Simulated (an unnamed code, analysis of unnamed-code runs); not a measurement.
**V_H in monolayer AlHO2: energy, spin and levels**

Question: what does V_H cost in monolayer AlHO2, which spin state does it take, and where do its states lie against the vacuum level? Model: a cell of 96 host atoms with 1 H taken out, with vacuum above and below.

Method: plane-wave PAW DFT, PBEsol; supercells relaxed in a periodic cell with vacuum, the primitive cell and the final single points with the Coulomb interaction cut along the normal, in the unnamed code.

### 1. The starting structure

The cell holds 95 atoms: 24 Al, 23 H and 48 O. Cell: a = 11.525 Å, b = 10.978 Å, c = 37.000 Å, α = 90.0°, β = 90.0°, γ = 90.0°. It derives from AlHO2 (AlHO2 monolayer (from Cmc2_1)), repeated 4×3×1. Vacuum lies along c. Nearest the centre at fractional (0.500, 0.437, 0.571): O37 at 0.97 Å, Al34 at 2.43 Å, Al57 at 2.43 Å, O38 at 2.77 Å, O62 at 2.77 Å, H58 at 2.88 Å, H11 at 2.88 Å, O30 at 2.91 Å.

The cell's shortest repeat is 11.0 Å.

### 2. The perfect sheet

One layer is cut from the bulk crystal and relaxed, atoms and in-plane cell, with the Coulomb interaction cut along the normal so that the layer doesn't feel its images.

Contents of cell/input.yaml:

```yaml
crystal:
  lattice:
    - [2.876, 0.0, 0.0]
    - [0.0, 3.709, 0.0]
    - [0.0, 0.0, 29.625504]
  atoms:
    - { symbol: Al, position: [0.0, 0.0, 0.4724837] }
    - { symbol: Al, position: [0.5, 0.5, 0.5275163] }
    - { symbol: H, position: [1.0, 0.3696, 0.5949436] }
    - { symbol: H, position: [0.5, 0.8696, 0.4050564] }
    - { symbol: O, position: [1.0, 0.5187, 0.4834324] }
    - { symbol: O, position: [1.0, 0.5156, 0.5694931] }
    - { symbol: O, position: [0.5, 0.0187, 0.5165676] }
    - { symbol: O, position: [0.5, 0.0156, 0.4305069] }
  periodic: [true, true, false]
basis:
  ecutwfc: 420
  xc_grid: 2
hamiltonian:
  xc: pbesol
kpoints:
  mp_grid: { grid: [11, 9, 1] }
scf:
  occupations: { method: fermi_dirac, width: 0.02 }
  max_iter: 80
relax:
  f_tol: 0.005
  max_steps: 60
  cell: {}
output:
  forces: true
checkpoint:
  write: "../cell.run"
  compress: false
  write_wavefunctions: false
  write_every: 100000
```

The run is started by

```bash
dft run input.yaml --threads 4 --pin off --max-ram 15073MiB --backend cpu --events-out ev --progress --plain --runs-dir out
```

Numbers of over 12 decimals in the logs are rounded to 6 here.

The log of the run:

```text
[... repeated set-up lines and file paths are left out, and long positions are rounded to six places ...]
Warning: crystal.periodic: the lattice vector that does not repeat stood 0.000° off the slab's normal, 29.626 Å along it as the deck builds it. [...]
crystal.periodic: the lattice vector that does not repeat stood 0.000° off the slab's normal, 29.626 Å along it as the deck builds it. [...]
Engine: dft, aarch64-unknown-linux-gnu
Pseudopotentials: kind: paw
Pseudopotential: Al, paw, valence charge 3, recommended cutoff 420 eV (normal), Al.paw
Pseudopotential: H, paw, valence charge 1, recommended cutoff 420 eV (normal), H.paw
Pseudopotential: O, paw, valence charge 6, recommended cutoff 420 eV (normal), O.paw
Functional definition: PBEsol
  exchange = pbesol_x
  correlation = pbesol_c
Crystal: 8 atoms, lattice volume = 373.892 Å³
Basis set: ecut = 420 eV, 7305 PW (Γ), exchange–correlation on 40×50×480 points (8 copies of the dense FFT grid, shifted against one another)
Bands: 24, of which v1, the nominal top of the filled ones, is band 16 counted from 1 (15 counted from 0)
Symmetry: 4 space group operations
Space group: Pmn21 (ITA 31), of the structure as read, at distance tolerance 7.2e-5 Å
k-points: 30 of 99 (time reversal used)
Non-local potential: Al, projectors of the file, l = 0: 2, l = 1: 2, l = 2: 1
Non-local potential: H, projectors of the file, l = 0: 2, l = 1: 1
Non-local potential: O, projectors of the file, l = 0: 2, l = 1: 2, l = 2: 1
PAW form: soft (Blöchl's): semilocal exchange-correlation on the pseudo side does not see the compensation charge
PAW frozen core: Al, regenerated for the run's functional, and the local potential with it (the file was generated under x = pbe(κ = 0.804, μ = 0.219515), c = pbe(β = 0.066725))
PAW frozen core: O, regenerated for the run's functional, and the local potential with it (the file was generated under x = pbe(κ = 0.804, μ = 0.219515), c = pbe(β = 0.066725))
PAW one-centre angular grid: Al, 110 points (default); XC on 64 Gauss nodes
PAW one-centre angular grid: H, 110 points (default); XC on 64 Gauss nodes
PAW one-centre angular grid: O, 110 points (default); XC on 64 Gauss nodes
Initial density: superposition of atomic densities (neutral atoms: chi_scale 0, normalization atom), corrected by the library's trained network
Initial wavefunctions: pseudopotential atomic-orbital guess
Functional: x = pbesol(κ = 0.804, μ = 0.123457), c = pbesol(β = 0.046)
SCF iter   1: F=—  HF=-3331.756583 eV  |F-HF|=—  |Δ(HF+E_count)|=         —  Δρ=4.99e-3  dr2=7.33e-2  ethr=1.77e-3  ⟨swp⟩=12.4  Hψ=5691  notcnv=0  defer=5
[...]
relax step  12: F+E_penalty+E_count = -3331.97344297 eV  Δ(F+E_penalty+E_count) = +2.359e-4 eV  max|allowed force component| = 1.742e-3 eV/Å  Δτ_max = 0.0000 Å  P = -0.006 N/m  Ω = 369.566 Å³  fix = [c, alpha, beta]  reactions: c +0.000 N/m  stress off target by 2.06e-2 N/m on what of the cell is left free  SCF on the basis re-selected at this cell (its energy is not comparable with the rows above)  (5 SCF iters)
basis re-selected at this cell: Δ(F+E_penalty+E_count) = +2.359e-4 eV, ΔP = -0.002 N/m vs the last step (what re-selecting the basis moved, of the pressure what is left beyond the Pulay correction that the steps carried, after the strain that the cell walked [...]
SCF converged after 5 iterations
Free energy (F): -3331.973443 eV
Harris-Foulkes:  -3331.973443 eV  (|F-HF|=1.50e-11)
Internal energy: -3331.973443 eV  (E = F + TS)
E sigma→0 (E₀):  -3331.973443 eV
Fermi energy:    -3.535219 eV
--- Per-component energies (eV) ---
  E_band       = -404.570994
  E_kinetic    = 790.874852
  E_local      = -62832.916900  (includes V_loc(G=0)·N_el)
  E_nonlocal   = 215.250286
  E_hartree    = 31018.580997
  E_xc         = -391.886102
  E_vxc        = -460.563482  (∫ρ·V_xc dr)
  E_paw        = -1522.503489  (= ΣΔE_a)
  E_vpaw       = -154.385327  (= ΣTr[D̂ρ^β])
  E_aug_tail   = 0.007618  (compensation charges beyond the density's cutoff)
  E_ewald      = 29390.439866
  E_core_change = 0.179430  (= ΣΔE_core)
  E_smearing   = -0.000000  (= −TS)
  E_closure    = -0.000000  (closes the sum)
  Σ components = -3331.973443   (vs F -3331.973443, Δ=0.00e0)
--- Forces (eV/Å), atoms counted from 1 ---
  atom   1  Al    -0.00000000    -0.00024180     0.00048856
  atom   2  Al    -0.00000000    -0.00024180    -0.00048856
  atom   3  H     -0.00000000     0.00017469    -0.00040406
  atom   4  H     -0.00000000     0.00017469     0.00040406
  atom   5  O     -0.00000000     0.00021450     0.00174239
  atom   6  O     -0.00000000    -0.00015269     0.00162045
  atom   7  O     -0.00000000     0.00021450    -0.00174239
  atom   8  O     -0.00000000    -0.00015269    -0.00162045
  max |Σ_I F_I| component: 1.06e-5 eV/Å
--- 2D stress c σ (N/m, compression-positive) ---
        0.008480      -0.000000       0.000000
       -0.000000      -0.020602      -0.000000
        0.000000       0.000000       0.000000
  P = ½ c Tr σ = -0.0061 N/m
--- Relaxed structure (10 steps of the walk, 10 accepted, 2 SCFs on fresh bases) ---
  F+E_penalty+E_count = -3331.97344297 eV   max|allowed force component| = 1.742e-3 eV/Å   (the final SCF, on the basis selected at the relaxed cell)
  cell:  # Å, volume = 369.5658 Å³
    - [2.881186, 0.0, 0.0]
    - [0.0, 3.659485, 0.0]
    - [0.0, 0.0, 35.051008]
  atoms:
    - { symbol: Al, position: [0, 0.031383, 0.398546] }
    - { symbol: Al, position: [0.500000, 0.531383, 0.446665] }
    - { symbol: H, position: [1.000000, 0.311994, 0.497591] }
    - { symbol: H, position: [0.500000, 0.811994, 0.347620] }
    - { symbol: O, position: [1.000000, 0.529770, 0.408378] }
    - { symbol: O, position: [1.000000, 0.530754, 0.481840] }
    - { symbol: O, position: [0.500000, 0.029770, 0.436834] }
    - { symbol: O, position: [0.500000, 0.030754, 0.363371] }
```

Elapsed: 60 s, on 4 threads of Arm Neoverse V1, shared host; peak memory 0.69 GiB.

The in-plane vectors went from 2.876 and 3.709 Å, as in the bulk, to 2.881 and 3.659 Å; the layer is 5.26 Å thick between its outer atoms.

### 3. Does the sheet stay flat and symmetric?

The defect-free supercell is relaxed from atoms displaced by 0.08 Å at random. A buckling or a charge-density wave of the sheet itself would otherwise be counted to the defect.

Contents of pristine.relax/input.yaml:

```yaml
crystal:
  lattice:
    - [11.5247444267, 0.0, 0.0]
    - [0.0, 10.9784558301, 0.0]
    - [0.0, 0.0, 17.0]
  atoms:
    - { symbol: Al, position: [0.0, 0.0104609723, 0.4503940152] }
    - { symbol: Al, position: [0.125, 0.1771276389, 0.5496059848] }
    - { symbol: H, position: [0.25, 0.103997873, 0.654607087] }
    - { symbol: H, position: [0.125, 0.2706645397, 0.345392913] }
[... 86 atom lines left out ...]
    - { symbol: H, position: [1.0, 0.7706645397, 0.654607087] }
    - { symbol: H, position: [0.875, 0.9373312064, 0.345392913] }
    - { symbol: O, position: [1.0, 0.8432565146, 0.4706643996] }
    - { symbol: O, position: [1.0, 0.8435846402, 0.62213146] }
    - { symbol: O, position: [0.875, 0.6765898479, 0.5293356004] }
    - { symbol: O, position: [0.875, 0.6769179735, 0.37786854] }
basis:
  ecutwfc: 420
  xc_grid: 2
hamiltonian:
  xc: pbesol
kpoints:
  mp_grid: { grid: [1, 1, 1] }
scf:
  occupations: { method: fermi_dirac, width: 0.01 }
  max_iter: 80
output:
  forces: true
relax:
  f_tol: 0.015
  max_steps: 100
  random_displacement: { amplitude: 0.08, seed: 4727 }
```

The log of the run:

```text
[...]
Crystal: 96 atoms, lattice volume = 2150.906 Å³
Basis set: ecut = 420 eV, 42035 PW (Γ), exchange–correlation on 160×150×240 points (8 copies of the dense FFT grid, shifted against one another)
Bands: 288, of which v1, the nominal top of the filled ones, is band 192 counted from 1 (191 counted from 0)
Symmetry: 1 space group operations
k-points: 1
[...]
SCF iter   1: F=—  HF=-39977.334165 eV  |F-HF|=—  |Δ(HF+E_count)|=         —  Δρ=7.44e-3  dr2=8.90e-1  ethr=1.77e-3  ⟨swp⟩=7.0  Hψ=1367  notcnv=0  defer=81
[...]
SCF iter   6: F=-39977.072258 eV  HF=-39977.072254 eV  |F-HF|=3.74e-6  |Δ(HF+E_count)|=   2.34e-5  Δρ=1.64e-5  dr2=3.26e-6  ethr=1.46e-9  ⟨swp⟩=4.0  Hψ=1184  notcnv=0
SCF 1 converged in 6 iterations: F = -39977.072258 eV  dr2 = 3.26e-6
[...]
- { symbol: H, position: [0.249117, 0.770920, 0.653973] }
    - { symbol: H, position: [0.124531, 0.937536, 0.345340] }
[...]
- { symbol: Al, position: [0.249452, 0.011053, 0.450013] }
    - { symbol: Al, position: [0.374399, 0.177739, 0.549089] }
    - { symbol: H, position: [0.499302, 0.103497, 0.653340] }
    - { symbol: H, position: [0.374421, 0.271565, 0.344891] }
[...]
- { symbol: Al, position: [0.749415, 0.344388, 0.449949] }
    - { symbol: Al, position: [0.874396, 0.511055, 0.549050] }
    - { symbol: H, position: [0.999254, 0.436746, 0.653362] }
    - { symbol: H, position: [0.874338, 0.603925, 0.345452] }
[...]
- { symbol: Al, position: [0.749418, 0.677771, 0.450003] }
    - { symbol: Al, position: [0.874447, 0.844388, 0.549141] }
    - { symbol: H, position: [0.999429, 0.770159, 0.653500] }
    - { symbol: H, position: [0.874535, 0.938116, 0.344973] }
    - { symbol: O, position: [0.999419, 0.843804, 0.470232] }
    - { symbol: O, position: [0.999398, 0.843778, 0.621669] }
    - { symbol: O, position: [0.874423, 0.677140, 0.528935] }
    - { symbol: O, position: [0.874357, 0.677347, 0.377469] }
[key lines of the parts left out:]
SCF converged after 4 iterations
Free energy (F): -39983.587621 eV
Fermi energy:    0.331839 eV
```

Elapsed: 58 s, on 4 threads; peak memory 2 GiB; 3.8 min of CPU time.

At the zone centre alone the symmetric supercell lies within 1 meV an atom of the primitive cell's dense mesh.

It returns to the energy of the symmetric cell, so the symmetric sheet is kept as the host.

### 4. Band edges against the vacuum level

With the interaction cut along the normal, the potential far from the sheet is the zero of energy, so band edges and defect states of different cells share one scale, as long as a cell has no dipole along the normal.

Contents of host/input.yaml:

```yaml
crystal:
  lattice:
    - [2.8811861067, 0.0, 0.0]
    - [0.0, 3.6594852767, 0.0]
    - [0.0, 0.0, 37.0]
  atoms:
    - { symbol: Al, position: [0.0, 0.0313829168, 0.477208061] }
    - { symbol: Al, position: [0.5, 0.5313829168, 0.522791939] }
    - { symbol: H, position: [1.0, 0.3119936191, 0.5710356886] }
    - { symbol: H, position: [0.5, 0.8119936191, 0.4289643114] }
    - { symbol: O, position: [1.0, 0.5297695437, 0.4865214809] }
    - { symbol: O, position: [1.0, 0.5307539205, 0.5561144546] }
    - { symbol: O, position: [0.5, 0.0297695437, 0.5134785191] }
    - { symbol: O, position: [0.5, 0.0307539205, 0.4438855454] }
  periodic: [true, true, false]
basis:
  ecutwfc: 420
  xc_grid: 2
hamiltonian:
  xc: pbesol
kpoints:
  mp_grid: { grid: [4, 3, 1] }
  band_path: { path: [VBM, CBM], npoints: 1 }
scf:
  occupations: { method: fixed }
  max_iter: 80
output:
  forces: true
  eigenvalues: true
  write_potential: true
  volumetric_format: npy
```

The log of the run:

```text
[...]
Crystal: 8 atoms, lattice volume = 390.115 Å³
Basis set: ecut = 420 eV, 7567 PW (Γ), exchange–correlation on 40×50×500 points (8 copies of the dense FFT grid, shifted against one another)
Bands: 24, of which v1, the nominal top of the filled ones, is band 16 counted from 1 (15 counted from 0)
Symmetry: 4 space group operations
[...]
k-points: 6 of 12 (time reversal used)
[...]
SCF iter   1: F=—  HF=-3331.986970 eV  |F-HF|=—  |Δ(HF+E_count)|=         —  Δρ=5.00e-3  dr2=7.22e-2  ethr=1.77e-3  ⟨swp⟩=7.8  Hψ=797  notcnv=0  defer=36
[...]
SCF iter   7: F=-3331.966084 eV  HF=-3331.966084 eV  |F-HF|=4.67e-8  |Δ(HF+E_count)|=   4.58e-8  Δρ=2.42e-6  dr2=1.32e-8  ethr=3.13e-10  ⟨swp⟩=31.3  Hψ=1962  notcnv=0
SCF 1 converged in 7 iterations: F = -3331.966084 eV  dr2 = 1.32e-8
[...]
NSCF: frozen V_eff on 16 k-points
[...]
WARN: The output density's exchange-correlation potential varies sharply where the density is thin. Do not read a vacuum level from v_tot or v_xc, or from such a field of the output density. [...]
SCF converged after 7 iterations
Free energy (F): -3331.966084 eV
[...]
Internal energy: -3331.966084 eV  (E = F + TS)
E sigma→0 (E₀):  -3331.966084 eV
Fermi energy:    -5.709143 eV
[...]
--- Forces (eV/Å), atoms counted from 1 ---
  atom   1  Al     0.00000000    -0.00030733    -0.00082498
  atom   2  Al     0.00000000    -0.00030733     0.00082498
  atom   3  H      0.00000000     0.00144997    -0.00156921
  atom   4  H      0.00000000     0.00144997     0.00156921
  atom   5  O      0.00000000     0.00066639     0.00238240
  atom   6  O      0.00000000    -0.00179626    -0.00276017
  atom   7  O      0.00000000     0.00066639    -0.00238240
  atom   8  O      0.00000000    -0.00179626     0.00276017
  max |Σ_I F_I| component: 2.55e-5 eV/Å
--- Band table (eV; the first three rows and the last of 6) ---
[...]
[... further k-points left out ...]
  ° read free of the cell's end (the report's vacuum.weakly_bound_levels)
```

Elapsed: 8 s, on 4 threads; peak memory 0.56 GiB.

The band edges were searched for over the zone, on the density of this mesh. The valence top lies 5.71 eV and the conduction bottom 1.36 eV below the vacuum level: a gap of 4.35 eV.

[end of part 1 of 3]

[Logs are printed without paths, hosts, clocks, repeated set-up lines and the standing remarks that a program may print on its own settings, such as how far it seeks lower states.]

[Hosts, paths, dates, database ids (printed as entryN), source tags and the programs' standing remarks are cut or masked in the printed files.]

[Maps of the electrostatic potential energy from the unnamed code leave out the sawtooth potential of an applied field or a dipole correction, so their vacuum need not be flat.]
